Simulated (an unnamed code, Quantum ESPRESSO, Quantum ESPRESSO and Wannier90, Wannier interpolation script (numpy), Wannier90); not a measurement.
## Spin Hall response of ZrRu

Wanted: a Wannier model of ZrRu with spin–orbit coupling and its spin Hall conductivity.

Calculated with Quantum ESPRESSO and Wannier90; PBE, plane waves, spinors with spin–orbit coupling; Wannier interpolation.

Most raw output is cut from this account.

## Step 1: The starting structure

Symmetry: Pm-3m, No. 221, cubic system. The conventional cell has a = 3.253 Å, b = 3.253 Å, c = 3.253 Å, α = 90.00°, β = 90.00°, γ = 90.00°. Nearest to Zr lie 8 Ru at 2.82 Å. Ru has 8 Zr at 2.82 Å nearest. Farther neighbours are not listed.

Coordinates:

```cif
data_structure
_symmetry_space_group_name_H-M 'Pm-3m'
_symmetry_Int_Tables_number 221
_cell_length_a 3.2530
_cell_length_b 3.2530
_cell_length_c 3.2530
_cell_angle_alpha 90.000
_cell_angle_beta 90.000
_cell_angle_gamma 90.000
_cell_volume 34.42
loop_
_atom_site_label
_atom_site_type_symbol
_atom_site_symmetry_multiplicity
_atom_site_Wyckoff_symbol
_atom_site_fract_x
_atom_site_fract_y
_atom_site_fract_z
_atom_site_occupancy
Zr1 Zr 1 b 0.50000 0.50000 0.50000 1
Ru1 Ru 1 a 0.00000 0.00000 0.00000 1
```

The cell is taken from the Crystallography Open Database. 

## Step 2: The state with spin–orbit coupling

A spin Hall current needs spin–orbit coupling here, so the states are spinors from the start. The run fixes the density and the energy scale for the windows of the Wannier step.

The input, scf.in:

```
&control
  calculation = 'scf', prefix = 'w', outdir = './tmp', pseudo_dir = './pseudo'
/
&system
  ibrav = 0, nat = 2, ntyp = 2
  ecutwfc = 71
  occupations = 'smearing', smearing = 'fd', degauss = 0.003675
  nbnd = 55
  noncolin = .true., lspinorb = .true.
/
&electrons
  conv_thr = 1e-09, mixing_beta = 0.4, mixing_mode = 'plain', electron_maxstep = 100
/
CELL_PARAMETERS angstrom
 3.25300000 0.00000000 0.00000000
 0.00000000 3.25300000 0.00000000
 0.00000000 0.00000000 3.25300000
ATOMIC_SPECIES
 Zr 1.0 Zr.upf
 Ru 1.0 Ru.upf
ATOMIC_POSITIONS crystal
 Zr 0.50000000 0.50000000 0.50000000
 Ru 0.00000000 0.00000000 0.00000000
K_POINTS automatic
 7 7 7 0 0 0
```

Run with:

```
$ OMP_NUM_THREADS=1 mpirun -n 2 pw.x -nk 2 -in scf.in > scf.out
```

Run time: 35 s. Hardware: 2 MPI ranks of Arm Neoverse V2, shared host; 70 s of CPU time.

Numbers from this step:

```
Fermi energy : 19.02 eV
```

The run, held to time reversal, converged; its Fermi energy lies at 19.02 eV on this program's zero.

## Step 3: States along a path

A path that lies mostly off the mesh serves as the test of the interpolation.

The input, bands.in:

```
&control
  calculation = 'bands', prefix = 'w', outdir = './tmp', pseudo_dir = './pseudo', verbosity = 'low'
/
&system
  ibrav = 0, nat = 2, ntyp = 2
  ecutwfc = 71
  occupations = 'smearing', smearing = 'fd', degauss = 0.003675
  nbnd = 55
  noncolin = .true., lspinorb = .true.
/
&electrons
  conv_thr = 1e-09, mixing_beta = 0.4, mixing_mode = 'plain', electron_maxstep = 100, diago_full_acc = .true.
/
CELL_PARAMETERS angstrom
 3.25300000 0.00000000 0.00000000
 0.00000000 3.25300000 0.00000000
 0.00000000 0.00000000 3.25300000
ATOMIC_SPECIES
 Zr 1.0 Zr.upf
 Ru 1.0 Ru.upf
ATOMIC_POSITIONS crystal
 Zr 0.50000000 0.50000000 0.50000000
 Ru 0.00000000 0.00000000 0.00000000
K_POINTS crystal_b
6
 0.00000000 0.00000000 0.00000000 10
 0.00000000 0.50000000 0.00000000 10
 0.50000000 0.50000000 0.00000000 10
 0.00000000 0.00000000 0.00000000 10
 0.50000000 0.50000000 0.50000000 10
 0.00000000 0.50000000 0.00000000 10
```

Run with:

```
$ OMP_NUM_THREADS=1 mpirun -n 2 pw.x -nk 2 -in bands.in > bands.out
```

Elapsed: 60 s, on 2 MPI ranks; 2 min of CPU time.

## Step 4: States on the Wannier mesh

This interface needs every point of a uniform mesh, without symmetry, and many empty states for the outer window.

The input, nscf.in:

```
&control
  calculation = 'nscf', prefix = 'w', outdir = './tmp', pseudo_dir = './pseudo', verbosity = 'low'
/
&system
  ibrav = 0, nat = 2, ntyp = 2
  ecutwfc = 71
  occupations = 'smearing', smearing = 'fd', degauss = 0.003675
  nbnd = 90
  noncolin = .true., lspinorb = .true.
  nosym = .true., noinv = .true.
/
&electrons
  conv_thr = 1e-09, mixing_beta = 0.4, mixing_mode = 'plain', electron_maxstep = 100, diago_full_acc = .true.
/
CELL_PARAMETERS angstrom
 3.25300000 0.00000000 0.00000000
 0.00000000 3.25300000 0.00000000
 0.00000000 0.00000000 3.25300000
ATOMIC_SPECIES
 Zr 1.0 Zr.upf
 Ru 1.0 Ru.upf
ATOMIC_POSITIONS crystal
 Zr 0.50000000 0.50000000 0.50000000
 Ru 0.00000000 0.00000000 0.00000000
K_POINTS crystal
64
 0.0000000000 0.0000000000 0.0000000000 0.01562500
 0.0000000000 0.0000000000 0.2500000000 0.01562500
 0.0000000000 0.0000000000 0.5000000000 0.01562500
 ... (the rest of the uniform mesh)
```

Run with:

```
$ OMP_NUM_THREADS=1 mpirun -n 2 pw.x -nk 2 -in nscf.in > nscf.out
```

Run time: 2.6 min. Hardware: 2 MPI ranks.

## Step 5: Overlaps, projections and spin matrices

Overlaps between neighbouring points give spreads and the position operator; the spin matrices serve the spin current.

The input, pw2wan.in:

```
&inputpp
  outdir = './tmp', prefix = 'w', seedname = 'w'
  write_mmn = .true., write_amn = .true., write_spn = .true., spn_formatted = .true.
/
```

Run with:

```
$ OMP_NUM_THREADS=1 mpirun -n 2 pw2wannier90.x -in pw2wan.in > pw2wannier90.out
```

Elapsed: 35 s, on 2 MPI ranks.

## Step 6: Wannier90

The subspace is chosen for smoothness across the zone with the frozen states kept; with no localisation steps the functions are the projections of the trial orbitals on that subspace.

The input, w.win:

```
num_wann = 36
num_bands = 74
exclude_bands = 1-16
dis_win_max = 58.05
dis_froz_max = 22.02
dis_num_iter = 100
dis_conv_tol = 1e-7
dis_mix_ratio = 0.8
num_iter = 0
conv_tol = 1e-6
conv_window = 4
num_print_cycles = 50
guiding_centres = true
spinors = true
spn_formatted = true
write_u_matrices = true
begin projections
f=0.500000,0.500000,0.500000:s;p;d
f=0.000000,0.000000,0.000000:s;p;d
end projections
begin unit_cell_cart
ang
 3.25300000 0.00000000 0.00000000
 0.00000000 3.25300000 0.00000000
 0.00000000 0.00000000 3.25300000
end unit_cell_cart
begin atoms_frac
Zr 0.50000000 0.50000000 0.50000000
Ru 0.00000000 0.00000000 0.00000000
end atoms_frac
mp_grid = 4 4 4
begin kpoints
 0.0000000000 0.0000000000 0.0000000000
 0.0000000000 0.0000000000 0.2500000000
 0.0000000000 0.0000000000 0.5000000000
 ... (the rest of the uniform mesh)
end kpoints
```

Run with:

```
$ OMP_NUM_THREADS=1 mpirun -n 2 wannier90.x w > wannier90.out
```

Wannier90's subspace iteration was stopped at its cap, which is common practice; the check of the interpolation is the first test of the model.

Numbers from this step:

| Property | Result |
| --- | --- |
| gauge-invariant spread | 33.40 Å² |
| diagonal spread | 1.97e-4 Å² |
| off-diagonal spread | 22.88 Å² |
| total spread | 56.29 Å² |

## Step 7: Check of the interpolation

Before any sum the model is held against the path.

The input, w.win:

```
(the same file with)
geninterp = true
```

Run with:

```
$ OMP_NUM_THREADS=1 postw90.x w > geninterp.out
```

Wannier model against the run's bands. Electronic bands along the path, in eV, zero at the Fermi level; # counts the bands kept:

```csv
point,#9,#10,#11,#12,#13,#14,#15,#16
Γ,-1.62,-1.62,-1.44,-1.44,1.84,1.84,1.84,1.84
halfway,-1.59,-1.59,-1.22,-1.22,0.60,0.60,2.15,2.15
X,-1.54,-1.54,-1.04,-1.04,-0.82,-0.82,1.08,1.08
halfway,-2.04,-2.04,-0.65,-0.65,0.54,0.54,0.98,0.98
M,0.10,0.10,0.69,0.69,1.65,1.65,1.66,1.66
halfway,-1.77,-1.77,-1.35,-1.35,1.16,1.16,1.35,1.35
Γ,-1.62,-1.62,-1.44,-1.44,1.84,1.84,1.84,1.84
halfway,-2.54,-2.54,-2.49,-2.49,1.82,1.82,1.83,1.83
R,-1.80,-1.80,-1.80,-1.80,0.18,0.18,0.18,0.18
halfway,-2.02,-2.02,-0.95,-0.95,0.66,0.66,1.27,1.27
X,-1.54,-1.54,-1.04,-1.04,-0.82,-0.82,1.08,1.08
```

The same for DFT:

```
point     #9    #10    #11    #12    #13    #14   #15   #16
    Γ  -1.62  -1.62  -1.44  -1.44   1.84   1.84  1.84  1.84
    X  -1.54  -1.54  -1.04  -1.04  -0.82  -0.82  1.08  1.08
    M   0.10   0.10   0.69   0.69   1.65   1.65  1.66  1.66
    Γ  -1.62  -1.62  -1.44  -1.44   1.84   1.84  1.84  1.84
    R  -1.80  -1.80  -1.80  -1.80   0.18   0.18  0.18  0.18
    X  -1.54  -1.54  -1.04  -1.04  -0.82  -0.82  1.08  1.08
```

This step gave:

- miss along the path near the Fermi energy, r.m.s.: 0.0237 eV
- miss along the path near the Fermi energy, largest: 0.1493 eV

## Step 8: Sums over the zone

The spin Berry curvature peaks sharply where spin–orbit coupling splits states near the Fermi energy, so the sum is repeated on finer meshes, and a temperature smooths the occupation step.

A script takes Wannier90's subspace and gauge as they are, with no iterations of its own, and reads the exact spin matrices. Pairs of states closer than 0.02 eV are damped in the spin and orbital sums (the key broadening serves the optics alone). Meshes are rounded to multiples of the Wannier mesh, and the results are averaged over the point group, which imposes its zeros and equalities. 

The input, berry.in:

```
seed = w
model = wannier90
reduce_mesh = true
fermi_energy = 19.01766
temperature = 300
threads = 2
electrons = 12
meshes = 24 24 24  52 52 52  76 76 76
outer_window = 12.14 58.05
frozen_window = 12.14 22.02
broadening = 0.05
```

Run with:

```
$ python berry.py berry.in
```

Wall time 53 s (2 threads); peak memory 0.34 GiB; 1.7 min of CPU time.

Counting electrons on the dense mesh moves the Fermi energy by +73 meV from the typed one; the mesh and smearing of the self-consistent run and the miss of the model all enter. All sums of the script use the moved value.

The model follows the run's bands within 1.5 eV of the Fermi energy to 24 meV r.m.s. and 149 meV at worst, inside the 50 and 400 meV that were set as limits.

On the meshes from coarse to fine the spin Hall component z:xy at 300 K reads 119, 95 and 110 (hbar/e) S/cm. The last step changes it by about 14 %, so the sum is not converged.

T = 300 K, mesh [76, 76, 76]. The spin Hall conductivity, z:xy = x:yz = y:zx by shift of the Fermi energy, zero at the neutral filling:

| shift of the Fermi energy (eV) | spin Hall conductivity, z:xy = x:yz = y:zx ((hbar/e) S/cm) |
| --- | --- |
| -1.50 | 314 |
| -1.40 | 197 |
| -1.30 | 175 |
| -1.20 | 155 |
| -1.10 | 129 |
| -1.00 | 113 |
| -0.90 | 99.8 |
| -0.80 | 76.2 |
| -0.65 | 63 |
| -0.55 | 59.2 |
| -0.45 | 59.2 |
| -0.35 | 61.4 |
| -0.25 | 65.8 |
| -0.15 | 74.5 |
| -0.05 | 96.3 |
| 0.00 | 110 |
| 0.05 | 140 |
| 0.15 | 138 |
| 0.25 | 154 |
| 0.35 | 303 |
| 0.45 | 974 |
| 0.55 | 801 |
| 0.65 | 554 |
| 0.80 | 481 |
| 0.90 | 494 |
| 1.00 | 505 |
| 1.10 | 531 |
| 1.20 | 441 |
| 1.30 | 321 |
| 1.40 | 191 |
| 1.50 | 175 |

Lorentzian half width 0.05 eV; sound only where both levels lie in the frozen window. Table of interband conductivity, Re xx = Re yy = Re zz by photon energy:

```
photon energy (eV)  interband conductivity, Re xx = Re yy = Re zz (S/cm)
            0.0000                                                   442
            0.2500                                                   869
            0.5000                                                  2609
            0.7500                                                  3981
            1.0000                                                  4115
            1.2500                                                  4897
            1.5000                                                  6502
            1.7500                                                  6381
            2.0000                                                  6463
            2.2500                                                  6881
            2.5000                                                  7831
            2.7500                                                  8542
            3.0000                                                 10166
            3.2500                                                 11649
            3.5000                                                 11876
            3.7500                                                 11115
            4.0000                                                 10006
            4.2500                                                 10093
            4.5000                                                  9296
            4.7500                                                  8832
            5.0000                                                  7907
            5.2500                                                  8318
            5.5000                                                 11224
            5.7500                                                  9232
            6.0000                                                  8217
```

## Step 9: Spin Hall conductivity by postw90

postw90 gives one component by its own formula, as a check of size and sign.

The input, w.win:

```
(the same file with)
berry = true
berry_task = shc
shc_method = qiao
berry_kmesh = 12 12 12
shc_alpha = 1
shc_beta = 2
shc_gamma = 3
kubo_adpt_smr = false
kubo_smr_fixed_en_width = 0.05
fermi_energy_min = 18.0177
fermi_energy_max = 20.0177
fermi_energy_step = 0.1
```

Run with:

```
$ OMP_NUM_THREADS=1 mpirun -n 2 postw90.x w > shc.out
```

T = 0 K, mesh [12, 12, 12]. Spin Hall conductivity, z:xy against shift of the Fermi energy, zero at the Fermi energy typed for the model:

```csv
shift of the Fermi energy (eV),"spin Hall conductivity, z:xy ((hbar/e) S/cm)"
-1.000,96.7
-0.900,81.8
-0.800,102
-0.700,94.1
-0.600,105
-0.500,108
-0.400,87
-0.300,-252
-0.200,121
-0.100,120
0.000,112
0.100,108
0.200,191
0.300,427
0.400,591
0.500,1735
0.600,377
0.700,388
0.800,298
0.900,725
1.000,331
```

The scan is centred on the Fermi energy typed for the model. At zero temperature and on this coarse mesh it is a rough check: at zero shift it gives 112, and the dense sum at 300 K gave 110 for this component, at a Fermi energy moved by +73 meV. The two also damp close pairs of states differently (0.05 and 0.02 eV), which matters where spin–orbit splittings are that small.

## Step 10: Outcome

| Quantity | Value |
| --- | --- |
| spin Hall conductivity z:xy (spin:current,field) at 300 K | 110 (hbar/e) S/cm |
| Wannier functions | 36, miss along the path 24 meV r.m.s. near the Fermi energy |

**Reading.** The spin Hall conductivity z:xy is 110 (hbar/e) S/cm (in doubt, see below). Within ±1.0 eV this spin Hall component is largest in size, about 1021, with the Fermi energy shifted by 0.50 eV; away from zero shift the mesh wasn't checked. In doubt: the spin Hall value (not converged in the mesh). Only the intrinsic part is computed; wherever there are carriers, scattering adds side-jump and skew parts of either sign.

[Logs and program files are shortened in this print: banners, set-up blocks, solver, clock and traceback lines can be left out without a mark of their own.]

[Logs are printed without paths, hosts, clocks, repeated set-up lines and the standing remarks that a program may print on its own settings, such as how far it seeks lower states.]

[Hosts, paths, dates, database ids (printed as entryN), source tags and the programs' standing remarks are cut or masked in the printed files.]

[Where a cell is said to come from a database of computed structures, the database is the Materials Project.]

[Lattice constants of own cells that a recipe calls measured were typed without a cited source.]

[This study's Quantum ESPRESSO runs used version 7.5.]
